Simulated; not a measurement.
**Charge state −3 of V_B in BP (F-43m)**

Aim: the structure, spin and electronic states of V_B in BP (F-43m) with charge −3. The model is a cell of 36 host atoms with 1 B taken out.

Method: plane-wave PAW DFT, r2SCAN; relaxation and single points of a defect supercell at fixed charge in a uniform background.

## (1) Starting point

The cell holds 35 atoms: 17 B and 18 P. Cell: a = 6.415 Å, b = 9.623 Å, c = 9.623 Å, α = 60.0°, β = 60.0°, γ = 60.0°. It derives from BP (space group F-43m). Nearest the centre at fractional (0.500, 0.333, 0.667): P4 at 1.96 Å, P22 at 1.96 Å, P6 at 1.96 Å, P10 at 1.96 Å, B9 at 3.21 Å, B11 at 3.21 Å, B32 at 3.21 Å, B5 at 3.21 Å. The cell carries charge −3.

Structure file:

```xyz
35
Lattice="0.0000 4.5364 4.5364 6.8046 0.0000 6.8046 6.8046 6.8046 0.0000" Properties=species:S:1:pos:R:3 pbc="T T T"
B     0.0000    0.0000    0.0000
P     3.4023    3.4023    3.4023
B     2.2682    2.2682    0.0000
P     5.6705    5.6705    3.4023
B     4.5364    4.5364    0.0000
P     7.9386    7.9386    3.4023
B     2.2682    0.0000    2.2682
P     5.6705    3.4023    5.6705
B     4.5364    2.2682    2.2682
P     7.9386    5.6705    5.6705
B     6.8046    4.5364    2.2682
P    10.2068    7.9386    5.6705
B     4.5364    0.0000    4.5364
P     7.9386    3.4023    7.9386
B     6.8046    2.2682    4.5364
P    10.2068    5.6705    7.9386
B     9.0727    4.5364    4.5364
P    12.4750    7.9386    7.9386
B     0.0000    2.2682    2.2682
P     3.4023    5.6705    5.6705
B     2.2682    4.5364    2.2682
P     5.6705    7.9386    5.6705
B     4.5364    6.8046    2.2682
P     7.9386   10.2068    5.6705
B     2.2682    2.2682    4.5364
P     5.6705    5.6705    7.9386
B     4.5364    4.5364    4.5364
P     7.9386    7.9386    7.9386
P    10.2068   10.2068    7.9386
B     4.5364    2.2682    6.8046
P     7.9386    5.6705   10.2068
B     6.8046    4.5364    6.8046
P    10.2068    7.9386   10.2068
B     9.0727    6.8046    6.8046
P    12.4750   10.2068   10.2068
```

Screening for the image-charge correction: ε∞ = 9.31, ε0 = 9.42, computed on the host (DFPT, PBEsol, on the r2SCAN cell), and a cell off the functional's own equilibrium shifts the ionic part.

The cell's shortest repeat is 6.4 Å.

## (2) Relaxation, r2SCAN

Random displacements of about 0.05 Å break the site symmetry at the start, so that the relaxation can reach a distorted minimum if there is one. Forces are taken at one point at (¼, ¼, ¼). The cell holds 3 electrons more than the neutral one, with a uniform background that keeps it neutral on the whole.

qm3.relax/input.yaml

```yaml
crystal:
  lattice:
    - [0.0, 2.26818541, 2.26818541]
    - [2.26818541, 0.0, 2.26818541]
    - [2.26818541, 2.26818541, 0.0]
  atoms:
    - { symbol: B, position: [0.0, 0.0, 0.0] }
    - { symbol: P, position: [0.75, 0.75, 0.75] }
  supercell: [2, 3, 3]
  defects: [{ vacancy: 28 }]
total_charge: -3
basis:
  ecutwfc: 500
  xc_grid: 2
hamiltonian:
  xc: r2scan
  pseudopotentials: { kind: paw, paw: { folder: soft_1 } }
kpoints:
  mp_grid: { grid: [1, 1, 1], shift: [0.25, 0.25, 0.25] }
scf:
  occupations: { method: fixed }
  max_iter: 80
output:
  forces: true
  charged_corrections: { epsilon: 9.31, static_epsilon: 9.42 }
relax:
  f_tol: 0.02
  max_steps: 80
  random_displacement: { amplitude: 0.05, seed: 4725 }
checkpoint:
  write: "../qm3.relax.run"
  compress: false
  write_wavefunctions: true
  write_every: 100000
```

Run with:

```
dft run input.yaml --threads 4 --pin off --max-ram 7536MiB --backend cpu --events-out ev --progress --plain --runs-dir out
```

Numbers of over 12 decimals in the logs are rounded to 6 here.

What it wrote:

```text
[... repeated set-up lines and file paths are left out, and long positions are rounded to six places ...]
Engine: dft, x86_64-unknown-linux-gnu
Pseudopotentials: kind: paw
Pseudopotential: B, paw, valence charge 3, recommended cutoff 500 eV (meta_gga), soft_1/B.paw
Pseudopotential: P, paw, valence charge 5, recommended cutoff 500 eV (meta_gga), soft_1/P.paw
Functional definition: r2SCAN
  parameter k0 = 0.174
  parameter k1 = 0.065
  parameter a1 = 4.9479
  exchange = r2scan_x(k0 = k0, k1 = k1, a1 = a1)
  correlation = r2scan_c
Crystal: 35 atoms, lattice volume = 420.086 Å³
Basis set: ecut = 500 eV, 10687 PW (Γ), exchange–correlation on 96×144×144 points (8 copies of the dense FFT grid, shifted against one another)
Bands: 107, of which v1, the nominal top of the filled ones, is band 72 counted from 1 (71 counted from 0)
Symmetry: 1 space group operations
k-points: 1
Non-local potential: B, projectors of the file, l = 0: 2, l = 1: 2, l = 2: 1
Non-local potential: P, projectors of the file, l = 0: 2, l = 1: 2, l = 2: 1
PAW form: soft (Blöchl's): semilocal exchange-correlation on the pseudo side does not see the compensation charge
PAW frozen core: B, regenerated for the run's functional (the file was generated under x = pbe(κ = 0.804, μ = 0.219515), c = pbe(β = 0.066725))
PAW frozen core: P, regenerated for the run's functional (the file was generated under x = pbe(κ = 0.804, μ = 0.219515), c = pbe(β = 0.066725))
PAW one-centre angular grid: B, 302 points (default); XC on 223 of its mesh's 2233 points in the sphere
PAW one-centre angular grid: P, 302 points (default); XC on 160 Gauss nodes
Initial density: superposition of atomic densities (chi_scale 0.1, normalization cell, long waves kept (reshape's long-wave potential 0.02 eV rms))
Initial wavefunctions: pseudopotential atomic-orbital guess
Functional: x = r2scan, c = r2scan; τ floored in thin density (d = 2e-4 eV/Å³)
SCF iter   1: F=—  HF=-16314.595400 eV  |F-HF|=—  |Δ(HF+E_count)|=         —  Δρ=8.31e-2  dr2=3.30e1  dr2_τ=3.89e0  ethr=3.10e-3  ⟨swp⟩=6.0  Hψ=394  notcnv=0  defer=33
preconditioner: auto → Resta (q_TF=auto, 2.282 Å⁻¹)  ε∞=4.6  [insulator: Δε(μ)=1.243 eV  Ē_g=11.439 eV  n_scr=82 (ndim 8)  ℏωp=21.7 eV  f_vac=0.000  ε∞_Penn≈4.6]
SCF iter   2: F=—  HF=-16308.832575 eV  |F-HF|=—  |Δ(HF+E_count)|=    5.76e0  Δρ=4.12e-2  dr2=7.01e0  dr2_τ=1.55e-1  ethr=3.10e-3  ⟨swp⟩=3.0  Hψ=195  notcnv=0  defer=32
SCF iter   3: F=—  HF=-16308.110724 eV  |F-HF|=—  |Δ(HF+E_count)|=   7.22e-1  Δρ=8.46e-3  dr2=3.13e-1  dr2_τ=1.11e-2  ethr=3.10e-3  ⟨swp⟩=2.0  Hψ=132  notcnv=0  defer=31
SCF iter   4: F=—  HF=-16308.133378 eV  |F-HF|=—  |Δ(HF+E_count)|=   2.27e-2  Δρ=1.47e-3  dr2=8.13e-3  dr2_τ=4.92e-4  ethr=2.18e-4  ⟨swp⟩=3.0  Hψ=170  notcnv=0  defer=33
SCF iter   5: F=—  HF=-16308.136460 eV  |F-HF|=—  |Δ(HF+E_count)|=   3.08e-3  Δρ=3.80e-4  dr2=8.44e-4  dr2_τ=3.82e-5  ethr=5.64e-6  ⟨swp⟩=3.0  Hψ=153  notcnv=0  defer=33
SCF iter   6: F=—  HF=-16308.136543 eV  |F-HF|=—  |Δ(HF+E_count)|=   8.33e-5  Δρ=6.39e-5  dr2=1.99e-5  dr2_τ=1.42e-6  ethr=5.86e-7  ⟨swp⟩=3.0  Hψ=180  notcnv=0  defer=33
SCF iter   7: F=-16308.136547 eV  HF=-16308.136547 eV  |F-HF|=7.00e-8  |Δ(HF+E_count)|=   3.74e-6  Δρ=1.31e-5  dr2=8.13e-7  dr2_τ=5.79e-8  ethr=6.94e-9  ⟨swp⟩=6.0  Hψ=358  notcnv=0
SCF 1 converged in 7 iterations: F = -16308.136547 eV  dr2 = 8.13e-7
  greatest PAW one-centre occupation: 0.783 electrons in one spin orbital (limit 2), on the P atom at site 9 (counted from 0), in its partial waves of l = 0
relax step   1: F+E_penalty+E_count = -16308.13654700 eV  Δ(F+E_penalty+E_count) = +0.000e0 eV  max|allowed force component| = 2.134e0 eV/Å  Δτ_max = 0.0000 Å  (7 SCF iters, dr2 threshold 1.00e-5 eV, accepted)
[... the SCF cycles and remarks between the steps are left out from here to the last step ...]
relax step   2: F+E_penalty+E_count = -16309.30156613 eV  Δ(F+E_penalty+E_count) = -1.165e0 eV  max|allowed force component| = 1.111e0 eV/Å  Δτ_max = 0.1949 Å  (5 SCF iters, dr2 threshold 1.00e-4 eV, accepted)
relax step   3: F+E_penalty+E_count = -16309.55744168 eV  Δ(F+E_penalty+E_count) = -2.559e-1 eV  max|allowed force component| = 3.587e-1 eV/Å  Δτ_max = 0.1024 Å  (5 SCF iters, dr2 threshold 7.72e-5 eV, accepted)
relax step   4: F+E_penalty+E_count = -16309.53181904 eV  Δ(F+E_penalty+E_count) = +2.562e-2 eV  max|allowed force component| = 4.520e-1 eV/Å  Δτ_max = 0.0381 Å  (4 SCF iters, dr2 threshold 1.34e-5 eV, rejected (line search))
SCF iter   1: F=—  HF=-16309.583010 eV  |F-HF|=—  |Δ(HF+E_count)|=         —  Δρ=1.60e-3  dr2=7.88e-3  dr2_τ=5.71e-3  ethr=5.42e-5  ⟨swp⟩=6.0  Hψ=233  notcnv=0  defer=33
SCF iter   2: F=—  HF=-16309.585518 eV  |F-HF|=—  |Δ(HF+E_count)|=   2.51e-3  Δρ=9.25e-4  dr2=2.33e-3  dr2_τ=2.31e-5  ethr=5.47e-6  ⟨swp⟩=2.0  Hψ=148  notcnv=0  defer=33
SCF iter   3: F=—  HF=-16309.585429 eV  |F-HF|=—  |Δ(HF+E_count)|=   8.83e-5  Δρ=7.80e-5  dr2=1.95e-5  dr2_τ=2.10e-6  ethr=1.61e-6  ⟨swp⟩=3.0  Hψ=148  notcnv=0  defer=33
SCF iter   4: F=—  HF=-16309.585445 eV  |F-HF|=—  |Δ(HF+E_count)|=   1.52e-5  Δρ=2.40e-5  dr2=1.87e-6  dr2_τ=5.73e-8  ethr=1.36e-8  ⟨swp⟩=3.0  Hψ=198  notcnv=0  defer=33
SCF iter   5: F=—  HF=-16309.585445 eV  |F-HF|=—  |Δ(HF+E_count)|=   7.50e-7  Δρ=4.45e-6  dr2=1.13e-7  dr2_τ=6.20e-9  ethr=1.30e-9  ⟨swp⟩=3.0  Hψ=148  notcnv=0  defer=33
SCF iter   6: F=-16309.585445 eV  HF=-16309.585445 eV  |F-HF|=1.84e-9  |Δ(HF+E_count)|=   4.67e-8  Δρ=1.04e-6  dr2=4.69e-9  dr2_τ=2.22e-10  ethr=6.94e-11  ⟨swp⟩=5.0  Hψ=327  notcnv=0
SCF 5 converged in 6 iterations: F = -16309.585445 eV  dr2 = 4.69e-9
relax step   5: F+E_penalty+E_count = -16309.58544532 eV  Δ(F+E_penalty+E_count) = -2.800e-2 eV  max|allowed force component| = 1.646e-2 eV/Å  Δτ_max = 0.0180 Å  (6 SCF iters, accepted)
NSCF: frozen V_eff on 1 k-points
the band table was solved once a step of the walk had ended and its energy, with any forces and stress, was formed, with the checks that follow a solve (689 applications of the Hamiltonian). They found nothing against the state; [...]
iter 1 solved again at ethr=3.26e-12 eV; its pass at ethr=3.10e-3 eV (dr2=4.70e-9 eV) is discarded
SCF iter   1: F=—  HF=-16309.585445 eV  |F-HF|=—  |Δ(HF+E_count)|=         —  Δρ=1.04e-6  dr2=4.70e-9  dr2_τ=2.23e-10  ethr=3.26e-12  ⟨swp⟩=1.0  Hψ=301  notcnv=0
SCF iter   2: F=-16309.585445 eV  HF=-16309.585445 eV  |F-HF|=1.06e-9  |Δ(HF+E_count)|=   1.73e-9  Δρ=6.47e-7  dr2=1.64e-9  dr2_τ=3.04e-11  ethr=3.26e-12  ⟨swp⟩=3.0  Hψ=214  notcnv=0
SCF 6 converged in 2 iterations: F = -16309.585445 eV  dr2 = 1.64e-9
NSCF: frozen V_eff on 1 k-points
the band table was solved once a step of the walk had ended and its energy, with any forces and stress, was formed, with the checks that follow a solve (442 applications of the Hamiltonian). They found nothing against the state; [...]
SCF converged after 2 iterations
Free energy (F): -16309.585445 eV
Harris-Foulkes:  -16309.585445 eV  (|F-HF|=1.06e-9)
Internal energy: -16309.585445 eV  (E = F + TS)
E sigma→0 (E₀):  -16309.585445 eV
Fermi energy:    9.972783 eV
--- Per-component energies (eV) ---
  E_band       = 333.694770
  E_kinetic    = 2169.419998
  E_local      = -1113.066957  (includes V_loc(G=0)·N_el)
  E_nonlocal   = 701.636346
  E_hartree    = 315.467968
  E_xc         = -1823.459524
  E_vxc        = -1960.761243  (∫ρ·V_xc dr)
  E_paw        = -11544.147893  (= ΣΔE_a)
  E_vpaw       = -183.848606  (= ΣTr[D̂ρ^β])
  E_aug_tail   = 0.000005  (compensation charges beyond the density's cutoff)
  E_vtau       = 89.379221  (kinetic-family band-sum trace: ∫τ·v_τ [+ j·A + Jᵃ·Aᵃ] dr)
  E_ewald      = -5013.486711
  E_core_change = -1.948678  (= ΣΔE_core)
  E_smearing   = -0.000000  (= −TS)
  E_closure    = 0.000000  (closes the sum)
  E_deformation_potential = -47.769316  (in the stress; not in F)
  Σ components = -16309.585445   (vs F -16309.585445, Δ=0.00e0)
--- Forces (eV/Å), atoms counted from 1 ---
  atom   1  B     -0.00284766     0.00290643    -0.00135957
  atom   2  P      0.00022527    -0.01637617    -0.00293923
  atom   3  B     -0.00290043     0.00389381    -0.00080466
  atom   4  P     -0.00330194     0.00635214    -0.00003405
  atom   5  B      0.00538332    -0.00165235     0.00392805
  atom   6  P      0.00880670     0.00080238     0.00921463
  atom   7  B      0.00274805    -0.00426285    -0.00315065
  atom   8  P      0.00001163    -0.00359272     0.00214709
  atom   9  B     -0.00166828     0.00122891    -0.00196178
  atom  10  P     -0.00313623     0.01032391     0.00136955
  atom  11  B      0.01361214    -0.00337386    -0.00184393
  atom  12  P      0.00222236    -0.00646026    -0.00118645
  atom  13  B      0.00009320     0.00193181    -0.00073822
  atom  14  P     -0.00433771    -0.00569810     0.00199060
  atom  15  B     -0.00139952     0.00361016    -0.00102166
  atom  16  P      0.00259493     0.00517565    -0.00764865
  atom  17  B      0.00121040    -0.00406749    -0.00409069
  atom  18  P     -0.00195064    -0.00324797    -0.00276874
  atom  19  B      0.00343004     0.00019526     0.00354030
  atom  20  P      0.00069644     0.00289280     0.00316186
  atom  21  B      0.00214120    -0.00043923    -0.00107524
  atom  22  P     -0.00311494     0.00535996     0.00349379
  atom  23  B      0.00352967    -0.00497023     0.00378052
  atom  24  P     -0.01108861    -0.00916737     0.00415112
  atom  25  B     -0.00026278     0.00191188     0.00226197
  atom  26  P      0.00159494     0.00275975     0.00148339
  atom  27  B      0.00221213     0.00938745    -0.00729506
  atom  28  P     -0.00458099    -0.00286513    -0.00632275
  atom  29  P     -0.00401320     0.01060507     0.00224266
  atom  30  B     -0.00288546    -0.00541457     0.00388879
  atom  31  P     -0.00278004     0.00140765    -0.00115186
  atom  32  B      0.00632243    -0.00211934     0.00064139
  atom  33  P      0.00051633     0.00494613    -0.00230633
  atom  34  B     -0.00250676     0.00615895    -0.00321499
  atom  35  P     -0.00495153    -0.00520531     0.00631352
  max |Σ_I F_I| component: 2.94e-3 eV/Å
--- Charged-cell corrections in eV (Makov–Payne, q = -3.000 e, ε = 9.420) ---
  F (periodic)     = -16309.585445  (uncorrected; the corrections below are reported, never added to it)
  E_corr1          = +2.575698  (monopole, q²α_M/2εL)
  F Makov-Payne    = -16307.009747  (F + E_corr1; no measured alignment; for a localised charge, not one spread in a band: unchecked)
  no potential alignment in this run, which stands beside a crystal: run the host's input off dft write-host-input, and read the two finished runs by dft place-levels (neither reads a slab, a wire or a sheet, whose cell leaves a vacuum)
--- Band table (eV) ---
  k-point 0: bands = ["-7.1554", "-5.5678", "-5.3820", "-5.3615", [... 99 left out ...] "14.9048", "14.9381", "15.0303", "15.0902"]
--- Relaxed structure (5 steps of the walk, 4 accepted, 0 SCFs on fresh bases) ---
  F+E_penalty+E_count = -16309.58544532 eV   max|allowed force component| = 1.646e-2 eV/Å
  atoms:
    - { symbol: B, position: [-0.003933, 0.002109, 0.000321] }
    - { symbol: P, position: [0.374156, 0.252609, 0.248813] }
    - { symbol: B, position: [-0.004675, 0.002563, 0.334994] }
    - { symbol: P, position: [0.380124, 0.255362, 0.587780] }
    - { symbol: B, position: [-0.002906, 0.004780, 0.664839] }
    - { symbol: P, position: [0.379479, 0.250151, 0.910340] }
    - { symbol: B, position: [0.000408, 0.331424, 0.002714] }
    - { symbol: P, position: [0.374988, 0.582112, 0.250785] }
    - { symbol: B, position: [-0.002788, 0.332280, 0.337333] }
    - { symbol: P, position: [0.379260, 0.577870, 0.582943] }
    - { symbol: B, position: [0.004697, 0.329682, 0.662214] }
    - { symbol: P, position: [0.376907, 0.581196, 0.913781] }
    - { symbol: B, position: [-0.002796, 0.667808, 0.000354] }
    - { symbol: P, position: [0.374402, 0.916100, 0.248836] }
    - { symbol: B, position: [-0.003938, 0.667816, 0.334595] }
    - { symbol: P, position: [0.374003, 0.916358, 0.585151] }
    - { symbol: B, position: [0.000262, 0.670345, 0.663901] }
    - { symbol: P, position: [0.375016, 0.918169, 0.914713] }
    - { symbol: B, position: [0.491894, 0.003482, 0.004171] }
    - { symbol: P, position: [0.870384, 0.252140, 0.249935] }
    - { symbol: B, position: [0.494039, 0.002702, 0.335241] }
    - { symbol: P, position: [0.850939, 0.254670, 0.587188] }
    - { symbol: B, position: [0.491173, 0.008806, 0.664924] }
    - { symbol: P, position: [0.875110, 0.251258, 0.912803] }
    - { symbol: B, position: [0.496129, 0.331606, 0.002365] }
    - { symbol: P, position: [0.872552, 0.582089, 0.250071] }
    - { symbol: B, position: [0.491233, 0.332423, 0.341236] }
    - { symbol: P, position: [0.875121, 0.580267, 0.583781] }
    - { symbol: P, position: [0.876519, 0.581839, 0.914260] }
    - { symbol: B, position: [0.496251, 0.668011, 0.000677] }
    - { symbol: P, position: [0.872666, 0.917225, 0.249720] }
    - { symbol: B, position: [0.491951, 0.671419, 0.336227] }
    - { symbol: P, position: [0.870266, 0.917553, 0.584564] }
    - { symbol: B, position: [0.496091, 0.669956, 0.664173] }
    - { symbol: P, position: [0.872505, 0.917500, 0.914725] }
```

The job ended after 8.5 s (4 threads of AMD EPYC 9B45 (Zen 5), shared host; peak memory 0.85 GiB).

Relaxation path:

| step | energy less that of the first step (eV) | largest force component (eV/Å) |
| --- | --- | --- |
| 1 | 0.0000 | 2.1343 |
| 2 | -1.1650 | 1.1114 |
| 3 | -1.4209 | 0.3587 |
| 4 | -1.3953 | 0.4520 |
| 5 | -1.4489 | 0.0165 |

Relaxation step 4 was tried and not accepted.

The atoms that moved most (Å, from the sites as typed, ahead of the random displacement, the mean shift of all atoms taken out):

```csv
atom,dx,dy,dz,length
P22,0.050,-0.072,-0.072,0.114
P4,0.059,0.064,0.065,0.108
B11,-0.063,0.002,0.002,0.063
B23,0.040,-0.041,0.025,0.063
B27,0.039,0.025,-0.041,0.062
P6,-0.050,-0.012,0.027,0.058
P10,-0.048,0.027,-0.013,0.057
B19,0.044,0.002,-0.008,0.045
```

The relaxed structure:

```xyz
35
Lattice="0.0000 4.5364 4.5364 6.8046 0.0000 6.8046 6.8046 6.8046 0.0000" Properties=species:S:1:pos:R:3 pbc="T T T"
B     0.0165   -0.0157   -0.0035
P     3.4119    3.3904    3.4162
B     2.2969    2.2583   -0.0038
P     5.7372    5.7240    3.4620
B     4.5565    4.5108    0.0193
P     7.8966    7.9159    3.4236
B     2.2737    0.0203    2.2570
P     5.6675    3.4076    5.6621
B     4.5564    2.2828    2.2484
P     7.8988    5.6871    5.6526
B     6.7494    4.5274    2.2646
P    10.1727    7.9277    5.6646
B     4.5465   -0.0103    4.5315
P     7.9269    3.3916    7.9321
B     6.8210    2.2589    4.5263
P    10.2171    5.6783    7.9320
B     9.0790    4.5187    4.5626
P    12.4720    7.9254    7.9489
B     0.0521    2.2598    2.2551
P     3.4164    5.6491    5.6641
B     2.2996    4.5223    2.2595
P     5.7285    7.8557    5.5931
B     4.5844    6.7527    2.2881
P     7.9209   10.1810    5.6795
B     2.2725    2.2667    4.5071
P     5.6625    5.6598    7.9191
B     4.5839    4.5504    4.4904
P     7.9208    7.9422    7.9183
P    10.1803   10.1973    7.9354
B     4.5501    2.2558    6.7967
P     7.9405    5.6580   10.2000
B     6.8566    4.5195    6.8004
P    10.2212    7.9255   10.1914
B     9.0782    6.7699    6.8092
P    12.4675   10.1823   10.2012
```

The largest force component ends at 0.0165 eV/Å, within the tolerance of 0.02 eV/Å. The energy fell by 1.45 eV, counted from the randomly displaced start.

The atoms nearest to the centre after the run:

```csv
atom,distance (Å)
P22,1.838
P4,1.860
P6,1.915
P10,1.921
B23,3.160
B27,3.165
B5,3.175
B9,3.180
B11,3.199
B25,3.210
B19,3.211
B34,3.215
B32,3.217
B7,3.220
B17,3.225
```

[end of part 1 of 2]

[Logs are printed without paths, hosts, clocks, repeated set-up lines and the standing remarks that a program may print on its own settings, such as how far it seeks lower states.]

[Hosts, paths, dates, database ids (printed as entryN), source tags and the programs' standing remarks are cut or masked in the printed files.]

[A defect's name tells the site on which it was built; relaxed atoms can leave that site.]

[For some hosts the program warned that the k-mesh of the response run may be too coarse for force constants and the static dielectric constant; such warnings are not shown here.]
